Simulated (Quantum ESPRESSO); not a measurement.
# Core-hole calculation of the In K edge in InTe (Pm-3m), part 2 of 3

What does one-electron theory with a core hole give for the In K edge of InTe (Pm-3m)?

Quantum ESPRESSO 7.5; X-ray absorption near-edge structure, plane-wave PAW LDA, one-electron final states by a Lanczos continued fraction.

So far. Step 2 (The field without a hole): The mesh shows no gap, so the system is treated as a metal and the core electron is put at the Fermi level (neutral cell). Step 3 (Spectrum without a core hole, In atom 2): Main maxima below 30 eV (height): 5.4 eV (1.15) and 28.4 eV (1.20). A K edge sees empty p states on the absorber.

## (6) Supercell with XCH, In atom 2

Level of this step: plane-wave PAW DFT, LDA, scalar-relativistic, self-consistent field (Quantum ESPRESSO).

The holes are 6.3 Å apart. The excited electron is kept in the cell, where it fills the lowest empty states and screens the hole.

The input, scf.in:

```
&control
   calculation='scf', prefix='x', pseudo_dir='../pp', outdir='tmp', tprnfor=.true.
/
&system
   ibrav=0, nat=8, ntyp=3, nbnd=48
   ecutwfc=41, ecutrho=240
   occupations='smearing', smearing='mv', degauss=0.015
/
&electrons
   conv_thr=8.0e-08, electron_maxstep=120
   mixing_beta=0.5
/
ATOMIC_SPECIES
Te 1.0 Te.lda-n-kjpaw.UPF
In0 1.0 In.lda-dn-kjpaw-1sch.UPF
In 1.0 In.lda-dn-kjpaw.UPF
CELL_PARAMETERS angstrom
  3.61000000 3.61000000 3.61000000
  -3.61000000 3.61000000 -3.61000000
  -3.61000000 -3.61000000 3.61000000
ATOMIC_POSITIONS crystal
Te   0.50000000 0.00000000 0.00000000
Te   0.50000000 0.50000000 0.50000000
Te   0.00000000 0.00000000 0.50000000
Te   0.00000000 0.50000000 0.00000000
In0  0.00000000 0.00000000 0.00000000
In   0.00000000 0.50000000 0.50000000
In   0.50000000 0.00000000 0.50000000
In   0.50000000 0.50000000 0.00000000
K_POINTS automatic
5 5 5 0 0 0
```

Run with:

```console
$ OMP_NUM_THREADS=1 mpirun --oversubscribe --bind-to none -np 4 pw.x -nk 4 -in scf.in > scf.out
```

The log of the run:

```text
     [... banner and references ...]
[banner, memory and clock lines left out]
using ibrav=0 with symmetry is DISCOURAGED, use correct ibrav instead

     G-vector sticks info

     bravais-lattice index     =            0
     lattice parameter (alat)  =      11.8159  a.u.
     unit-cell volume          =    1269.9254 (a.u.)^3
     number of atoms/cell      =            8
     number of atomic types    =            3
     number of electrons       =        77.00
     number of Kohn-Sham states=           48
     kinetic-energy cutoff     =      41.0000  Ry
     charge density cutoff     =     240.0000  Ry
     scf convergence threshold =      8.0E-08
     mixing beta               =       0.5000
     number of iterations used =            8  plain     mixing
     Exchange-correlation= SLA  PZ   NOGX NOGC
                           (   1   1   0   0   0   0   0)

     celldm(1)=  11.815897  celldm(2)=   0.000000  celldm(3)=   0.000000
     celldm(4)=   0.000000  celldm(5)=   0.000000  celldm(6)=   0.000000

     crystal axes: (cart. coord. in units of alat)
               a(1) = (   0.577350   0.577350   0.577350 )
               a(2) = (  -0.577350   0.577350  -0.577350 )
               a(3) = (  -0.577350  -0.577350   0.577350 )

     reciprocal axes: (cart. coord. in units 2 pi/alat)
               b(1) = ( -0.000000  0.866025  0.866025 )
               b(2) = ( -0.866025  0.866025  0.000000 )
               b(3) = ( -0.866025  0.000000  0.866025 )

     PseudoPot. #1 for Te:     Pseudo is Projector augmented-wave + core cor, Zval =  6.0

     PseudoPot. #2 for In:     Pseudo is Projector augmented-wave + core cor, Zval = 14.0

[...]
Davidson diagonalization with overlap
     ethr =  1.45E-10,  avg # of iterations =  3.5

     End of self-consistent calculation

          k =-0.0000 0.0000 0.0000 (  5481 PWs)   bands (ev):

   -10.7572 -10.7572 -10.7572 -10.7445 -10.7445  -3.6284  -3.6284  -3.6284
    -3.4909  -3.4909  -3.4366  -3.3955  -3.3955  -3.3955  -3.3569  -3.3569
    -3.3569  -3.3244  -3.3244  -3.2430  -2.8133   0.3023   0.3023   0.3023
     4.6634   4.9959   4.9959   4.9959   5.3187   5.3187   5.3187   6.4135
     6.4135   8.0954   9.1164   9.1164   9.1164  11.5083  11.6094  11.6094
    14.7305  14.7305  15.6910  15.6910  15.6910  16.6806  16.6806  16.6807

     [... bands of 9 further k-points ...]

     the Fermi energy is    10.9280 ev

!    total energy              =   -2997.63675987 Ry
     total all-electron energy =    -99264.600684 Ry
     estimated scf accuracy    <          6.2E-09 Ry
     smearing contrib. (-TS)   =      -0.00112510 Ry
     internal energy E=F+TS    =   -2997.63563477 Ry

     The total energy is F=E-TS. E is the sum of the following terms:
     one-electron contribution =    -147.12772166 Ry
     hartree contribution      =     141.53228380 Ry
     xc contribution           =    -251.65039849 Ry
     ewald contribution        =    -426.88983029 Ry
     one-center paw contrib.   =   -2313.49996812 Ry

     convergence has been achieved in   8 iterations

     Forces acting on atoms (cartesian axes, Ry/au):

     atom    1 type  1   force =     0.00000000   -0.00000000   -0.00000000
     atom    2 type  1   force =    -0.00000000    0.00000000    0.00000000
     atom    3 type  1   force =    -0.00000000   -0.00000000   -0.00000000
[...]
atom    7 type  3   force =     0.00000000    0.00000000   -0.00000000
     atom    8 type  3   force =    -0.00000000    0.00000000    0.00000000

     Total force =     0.000000     Total SCF correction =     0.000000

     XML data file, charge density, pseudopotentials, collected wavefunctions
```

It took 24 s on 4 MPI ranks of Arm Neoverse V1, shared host; peak memory 0.18 GiB.

Energy with the hole: -1350563.695 eV, cores included.

## (7) Spectrum with XCH, In atom 2

The Lanczos recursion gives the spectrum without computing empty bands; each polarisation needs a run of its own on the full k mesh. xe0 is set between filled and empty states, and states below it are cut, here at the Fermi level, which holds the excited electron. The file of filecore holds the core orbital, taken from the hole-free data set.

The input, xspectra.in:

```
&input_xspectra
   calculation='xanes_dipole', edge='K'
   prefix='x', outdir='tmp', xiabs=2, xe0=10.928
   xonly_plot=.false., x_save_file='xanes.sav'
   xniter=3000, xcheck_conv=20, xerror=0.005
   xcoordcrys=.false., xepsilon(1)=1, xepsilon(2)=0, xepsilon(3)=0
/
&plot
   xnepoint=501, xemin=-10, xemax=70, terminator=.true., cut_occ_states=.true.
   xgamma=0.4
/
&pseudos
   filecore='../In.wfc'
/
&cut_occ
   cut_desmooth=0.1, cut_stepl=0.05, cut_stepu=0.05, cut_ierror=1e-5
/
5 5 5 0 0 0
```

Run with:

```console
$ OMP_NUM_THREADS=1 mpirun --oversubscribe --bind-to none -np 4 xspectra.x -nk 4 -in xspectra.in > xspectra.out
```

The log of the run:

```text
     [... banner and references ...]
Reading input_file

     calculation: xanes_dipole

     xepsilon  [cartesian coordinates]:   1.000000   0.000000   0.000000

     xonly_plot: FALSE
        => complete calculation: Lanczos + spectrum plot

     filecore (core-wavefunction file): ../In.wfc

     main plot parameters:
        cut_occ_states: TRUE
        gamma_mode:  constant
        -> using xgamma [eV]:  0.40
        xemin [eV]: -10.00
        xemax [eV]:  70.00
        xnepoint:  501
        xe0 [eV]:  10.928000 (energy zero read in input file)

     WARNING: variable ef_r is obsolete

                      Reading SCF save directory: x.save

     tmp/x.save/

     Exchange-correlation= PZ
                           (   1   1   0   0   0   0   0)

     G-vector sticks info

                           Getting the Fermi energy

     From SCF save directory:
        ehomo [eV]:   11.2902 (highest occupied level)
        elumo [eV]:   11.2977 (lowest occupied level)
        ef    [eV]:   11.2902

     -> ef (in eV) will be written in x_save_file

                           Energy zero of the spectrum

     -> ef will NOT be used as energy zero of the spectrum
       (because xe0 read in input file)

     G-vector sticks info

     bravais-lattice index     =            0
     lattice parameter (alat)  =      11.8159  a.u.
     unit-cell volume          =    1269.9254 (a.u.)^3
     number of atoms/cell      =            8
     number of atomic types    =            3
     number of electrons       =        77.00
     number of Kohn-Sham states=           48
     kinetic-energy cutoff     =      41.0000  Ry
     charge density cutoff     =     240.0000  Ry
     Exchange-correlation= PZ
                           (   1   1   0   0   0   0   0)

     celldm(1)=  11.815897  celldm(2)=   0.000000  celldm(3)=   0.000000
     celldm(4)=   0.000000  celldm(5)=   0.000000  celldm(6)=   0.000000

     crystal axes: (cart. coord. in units of alat)
               a(1) = (   0.577350   0.577350   0.577350 )
               a(2) = (  -0.577350   0.577350  -0.577350 )
               a(3) = (  -0.577350  -0.577350   0.577350 )

     reciprocal axes: (cart. coord. in units 2 pi/alat)
               b(1) = ( -0.000000  0.866025  0.866025 )
               b(2) = ( -0.866025  0.866025  0.000000 )
               b(3) = ( -0.866025  0.000000  0.866025 )

     PseudoPot. #1 for Te:     Pseudo is Projector augmented-wave + core cor, Zval =  6.0

     PseudoPot. #2 for In:     Pseudo is Projector augmented-wave + core cor, Zval = 14.0

     PseudoPot. #3 for In:     Pseudo is Projector augmented-wave + core cor, Zval = 13.0

     atomic species   valence    mass     pseudopotential
     Te                6.00     1.00000     Te( 1.00)
     In0              14.00     1.00000     In( 1.00)
     In               13.00     1.00000     In( 1.00)

     48 Sym. Ops., with inversion, found

   Cartesian axes

     site n.     atom                  positions (alat units)
         1        Te     tau(   1) = (   0.2886751   0.2886751   0.2886751  )
         2        Te     tau(   2) = (  -0.2886751   0.2886751   0.2886751  )
         3        Te     tau(   3) = (  -0.2886751  -0.2886751   0.2886751  )
         4        Te     tau(   4) = (  -0.2886751   0.2886751  -0.2886751  )
         5        In0    tau(   5) = (   0.0000000   0.0000000   0.0000000  )
         6        In     tau(   6) = (  -0.5773503   0.0000000   0.0000000  )
         7        In     tau(   7) = (   0.0000000   0.0000000   0.5773503  )
         8        In     tau(   8) = (   0.0000000   0.5773503   0.0000000  )

     number of k points=   125  Marzari-Vanderbilt smearing, width (Ry)=  0.0150

     Number of k-points >= 100: set verbosity='high' to print them.

     Dense  grid:    79837 G-vectors     FFT dimensions: (  60,  60,  60)

     Smooth grid:    44843 G-vectors     FFT dimensions: (  50,  50,  50)

     The potential is recalculated from file :
     tmp/x.save/charge-density

     Starting wfcs are   52 atomic wfcs
     Checking if some PAW data can be deallocated...

               Reading core wavefunction file for the absorbing atom

     ../In.wfc successfully read

                              Attributing the PAW radii
                     for the absorbing atom [units: Bohr radius]

        PAW proj 1: r_paw(l= 0)= 3.00  (1.5*r_cut)
        PAW proj 2: r_paw(l= 0)= 3.00  (1.5*r_cut)
        PAW proj 3: r_paw(l= 1)= 3.75  (1.5*r_cut)
        PAW proj 4: r_paw(l= 1)= 3.75  (1.5*r_cut)
        PAW proj 5: r_paw(l= 2)= 2.55  (1.5*r_cut)
        PAW proj 6: r_paw(l= 2)= 2.55  (1.5*r_cut)

        NB: The calculation will not necessary use all these r_paw values.
            - For a edge in the electric-dipole approximation,
              only the r_paw(l=1) values are used.
            - For a K edge in the electric-quadrupole approximation,
              only the r_paw(l=2) values are used.

            - For a L2 or L3 edge in the electric-quadrupole approximation,

              all projectors (s, p and d) are used.

                          Starting XANES calculation
                     in the electric dipole approximation

     Method of calculation based on the Lanczos recursion algorithm
        - STEP 1: Construction of a kpoint-dependent Lanczos basis,
          in which the Hamiltonian is tridiagonal (each 'iter'
          corresponds to the calculation of one more Lanczos vector)
        - STEP 2: Calculation of the cross-section as a continued fraction
          averaged over the k-points.

     ... Begin STEP 1 ...

        Radial transition matrix element(s) used in the calculation of the
        initial vector of the Lanczos basis (|tilde{phi}_abs> normalized)
        | For PAW proj. (l=1) #1: radial matrix element =   0.001086855
        | For PAW proj. (l=1) #2: radial matrix element =   0.001539372

NB: the    32 k-point are not all listed below because npool=  4
        |-------------------------------------------------------------
        ! k-point #     1:  (-0.0000,  0.0000,  0.0000),  0.0160,   1
        |-------------------------------------------------------------
 okvan= T
        |   Norm of the initial Lanczos vector: 0.18409550E-02
        |   Estimated error at iter     20:   1.01217064
        |   Estimated error at iter     40:   0.60935995
        |   Estimated error at iter     60:   0.32340643
        |   Estimated error at iter     80:   0.29783418
        |   Estimated error at iter    100:   0.04582334
[...]
!   => CONVERGED at iter    180 with error=  0.00083550
        |-------------------------------------------------------------
        ! k-point #     2:  (-0.1732,  0.0000,  0.1732),  0.0160,   1
        |-------------------------------------------------------------
 okvan= T
        |   Norm of the initial Lanczos vector: 0.18409555E-02
[...]
!   => CONVERGED at iter    460 with error=  0.00237577
        |-------------------------------------------------------------
     [... 29 further k-points ...]
        ! k-point #    32:  (-0.3464,  0.3464,  0.3464),  0.0160,   1
        |-------------------------------------------------------------
 okvan= T
        |   Norm of the initial Lanczos vector: 0.18409555E-02
[...]
|   Estimated error at iter    500:   0.00746612
        |   Estimated error at iter    520:   0.00612413
        |   Estimated error at iter    540:   0.00524380
        !   => CONVERGED at iter    560 with error=  0.00389571

     Results of STEP 1 successfully written in x_save_file
     x_save_file name:
     ->  xanes.sav
     x_save_file version:  2

     ... End STEP 1 ...

     ... Begin STEP 2 ...

     The spectrum is calculated using the following parameters:
        xe0 [eV]:   10.9280
        the occupied states are elimintate from the spectrum
        xemin [eV]: -10.00
        xemax [eV]:  70.00
        xnepoint:  501
        constant broadening parameter [eV]:    0.400
        Core level energy [eV]: -0.2794E+05
         (from electron binding energy of neutral atoms in X-ray data booklet)

     Cross-section successfully written in xanes.dat

     ... End STEP 2 ...

                                END JOB XSpectra
```

Elapsed: 1.7 min, on 4 MPI ranks; peak memory 0.14 GiB.

The In K spectrum, In atom 2, excited-electron core hole (neutral cell) (energy from the energy zero of the input (xe0, at the border of filled and empty states); intensity scaled to a mean of 1 over the first 20 eV; folded afterwards to Lorentzian half width 3.96 eV; the points at xe0, where the cut of filled states can leave a spike, are interpolated):

```csv
E (eV),intensity
-2.0,0.54
-1.4,0.61
-0.8,0.69
-0.2,0.78
0.4,0.88
1.0,0.97
1.6,1.06
2.2,1.14
2.8,1.20
3.4,1.24
4.0,1.26
4.6,1.25
5.2,1.21
5.8,1.17
6.4,1.11
7.0,1.05
7.6,1.00
8.2,0.96
8.8,0.93
9.4,0.91
10.0,0.90
10.6,0.90
11.2,0.90
11.8,0.90
12.4,0.91
13.0,0.92
13.6,0.92
14.2,0.93
14.8,0.93
15.4,0.94
16.0,0.94
16.6,0.94
17.2,0.94
17.8,0.94
18.4,0.93
19.0,0.93
19.6,0.93
20.2,0.94
20.8,0.94
21.4,0.94
22.0,0.95
22.6,0.95
23.2,0.95
23.8,0.96
24.4,0.96
25.0,0.96
25.6,0.96
26.2,0.96
26.8,0.97
27.4,0.97
28.0,0.96
28.6,0.96
29.2,0.95
29.8,0.93
30.4,0.91
31.0,0.89
31.6,0.87
```

Main maxima below 30 eV (height): 4.1 eV (1.26) and 27.3 eV (0.97). 

## (8) Spectrum with XCH, other settings, In atom 2

A test of how far the spectrum depends on this setting.

Changed against the first core-hole run: k mesh from sound to coarse.

Edit xspectra.in of step 7 so:

```diff
@@ -17,2 +17,2 @@
 /
-5 5 5 0 0 0
+4 4 4 0 0 0
```

The log of the run:

```text
     [... banner and references ...]
Reading input_file

     calculation: xanes_dipole

     xepsilon  [cartesian coordinates]:   1.000000   0.000000   0.000000

     xonly_plot: FALSE
        => complete calculation: Lanczos + spectrum plot

     filecore (core-wavefunction file): ../In.wfc

     main plot parameters:
        cut_occ_states: TRUE
        gamma_mode:  constant
        -> using xgamma [eV]:  0.40
        xemin [eV]: -10.00
        xemax [eV]:  70.00
        xnepoint:  501
        xe0 [eV]:  10.928000 (energy zero read in input file)

[...]
x_save_file name:
     ->  xanes.sav
     x_save_file version:  2

     ... End STEP 1 ...

     ... Begin STEP 2 ...

     The spectrum is calculated using the following parameters:
        xe0 [eV]:   10.9280
        the occupied states are elimintate from the spectrum
        xemin [eV]: -10.00
        xemax [eV]:  70.00
        xnepoint:  501
        constant broadening parameter [eV]:    0.400
        Core level energy [eV]: -0.2794E+05
         (from electron binding energy of neutral atoms in X-ray data booklet)

     Cross-section successfully written in xanes.dat

     ... End STEP 2 ...

                                END JOB XSpectra
```

The job ended after 53 s (4 MPI ranks; peak memory 0.14 GiB; 3.5 min of CPU time).

These settings depart from the first run's and aren't meant as converged.

Against the first run the r.m.s. difference is 0 %. The highest intensity below 24 eV stays at 4.1 eV.

```csv
E (eV),first run,this run
-2.0,0.54,0.53
-0.5,0.74,0.73
1.0,0.97,0.97
2.5,1.17,1.17
4.0,1.26,1.26
5.5,1.19,1.19
7.0,1.05,1.05
8.5,0.94,0.94
10.0,0.90,0.90
11.5,0.90,0.90
13.0,0.92,0.92
14.5,0.93,0.93
16.0,0.94,0.94
17.5,0.94,0.94
19.0,0.93,0.93
20.5,0.94,0.94
22.0,0.95,0.95
23.5,0.96,0.96
25.0,0.96,0.96
26.5,0.97,0.97
28.0,0.96,0.96
29.5,0.94,0.94
31.0,0.89,0.89
```

## (9) Supercell with FCH, In atom 2

The holes are 6.3 Å apart. The excited electron is left out and a uniform background balances the charge.

Changed against the first core-hole run: core hole to FCH.

Edit scf.in of step 6 so:

```diff
@@ -4,5 +4,6 @@
 &system
-   ibrav=0, nat=8, ntyp=3, nbnd=48
+   ibrav=0, nat=8, ntyp=3, nbnd=47
    ecutwfc=41, ecutrho=240
    occupations='smearing', smearing='mv', degauss=0.015
+   tot_charge=1
 /
```

Run with:

```console
$ OMP_NUM_THREADS=1 mpirun --oversubscribe --bind-to none -np 4 pw.x -nk 4 -in scf.in > scf.out
```

The log of the run:

```text
     [... banner and references ...]
[banner, memory and clock lines left out]
using ibrav=0 with symmetry is DISCOURAGED, use correct ibrav instead

     G-vector sticks info

     bravais-lattice index     =            0
     lattice parameter (alat)  =      11.8159  a.u.
     unit-cell volume          =    1269.9254 (a.u.)^3
     number of atoms/cell      =            8
     number of atomic types    =            3
     number of electrons       =        76.00
     number of Kohn-Sham states=           47
     kinetic-energy cutoff     =      41.0000  Ry
     charge density cutoff     =     240.0000  Ry
     scf convergence threshold =      8.0E-08
     mixing beta               =       0.5000
     number of iterations used =            8  plain     mixing
     Exchange-correlation= SLA  PZ   NOGX NOGC
                           (   1   1   0   0   0   0   0)

     celldm(1)=  11.815897  celldm(2)=   0.000000  celldm(3)=   0.000000
     celldm(4)=   0.000000  celldm(5)=   0.000000  celldm(6)=   0.000000

     crystal axes: (cart. coord. in units of alat)
               a(1) = (   0.577350   0.577350   0.577350 )
               a(2) = (  -0.577350   0.577350  -0.577350 )
               a(3) = (  -0.577350  -0.577350   0.577350 )

     reciprocal axes: (cart. coord. in units 2 pi/alat)
               b(1) = ( -0.000000  0.866025  0.866025 )
               b(2) = ( -0.866025  0.866025  0.000000 )
               b(3) = ( -0.866025  0.000000  0.866025 )

     PseudoPot. #1 for Te:     Pseudo is Projector augmented-wave + core cor, Zval =  6.0

     PseudoPot. #2 for In:     Pseudo is Projector augmented-wave + core cor, Zval = 14.0

[...]
iteration #  7     ecut=    41.00 Ry     beta= 0.50
     Davidson diagonalization with overlap
     ethr =  1.34E-09,  avg # of iterations =  3.2

     End of self-consistent calculation

          k =-0.0000 0.0000 0.0000 (  5481 PWs)   bands (ev):

   -10.7282 -10.7282 -10.7282 -10.7142 -10.7142  -3.5835  -3.5835  -3.5835
    -3.4418  -3.4418  -3.3879  -3.3492  -3.3492  -3.3492  -3.3112  -3.3112
    -3.3112  -3.2767  -3.2767  -3.1960  -2.7841   0.2980   0.2980   0.2980
     4.7275   5.0515   5.0515   5.0515   5.3786   5.3786   5.3786   6.4996
     6.4996   8.1461   9.1533   9.1533   9.1533  11.5146  11.6186  11.6186
    14.8128  14.8128  15.7475  15.7475  15.7475  16.7509  16.7509

     [... bands of 9 further k-points ...]

     the Fermi energy is    10.7978 ev

!    total energy              =   -2998.43535930 Ry
     total all-electron energy =    -99265.399283 Ry
     estimated scf accuracy    <       0.00000001 Ry
     smearing contrib. (-TS)   =       0.00018559 Ry
     internal energy E=F+TS    =   -2998.43554489 Ry

     The total energy is F=E-TS. E is the sum of the following terms:
     one-electron contribution =    -148.90039573 Ry
     hartree contribution      =     141.53446442 Ry
     xc contribution           =    -250.75593470 Ry
     ewald contribution        =    -426.88983029 Ry
     one-center paw contrib.   =   -2313.42384858 Ry

     convergence has been achieved in   7 iterations

     Forces acting on atoms (cartesian axes, Ry/au):

     atom    1 type  1   force =    -0.00000000    0.00000000    0.00000000
     atom    2 type  1   force =    -0.00000000   -0.00000000    0.00000000
     atom    3 type  1   force =    -0.00000000   -0.00000000    0.00000000
[...]
atom    7 type  3   force =    -0.00000000    0.00000000    0.00000000
     atom    8 type  3   force =    -0.00000000    0.00000000    0.00000000

     Total force =     0.000000     Total SCF correction =     0.000000

     XML data file, charge density, pseudopotentials, collected wavefunctions
```

The job ended after 21 s (4 MPI ranks; peak memory 0.18 GiB; 84 s of CPU time).

Energy with the hole: -1350574.560 eV, cores included.

[end of part 2 of 3]

[Banner, clock and machine lines of the logs are left out without a mark of their own.]

[Logs are printed without paths, hosts, clocks, repeated set-up lines and the standing remarks that a program may print on its own settings, such as how far it seeks lower states.]

[Hosts, paths, dates, database ids (printed as entryN), source tags and the programs' standing remarks are cut or masked in the printed files.]

[Lists of maxima count a maximum above −3 eV only where it reaches 4 % of the highest in the window and stands out from its surroundings by 2 % of it (1.5 % where it reaches 55 %); shoulders and weaker maxima are passed over, and of the rest the first, up to two pre-edge ones and the few strongest are named.]
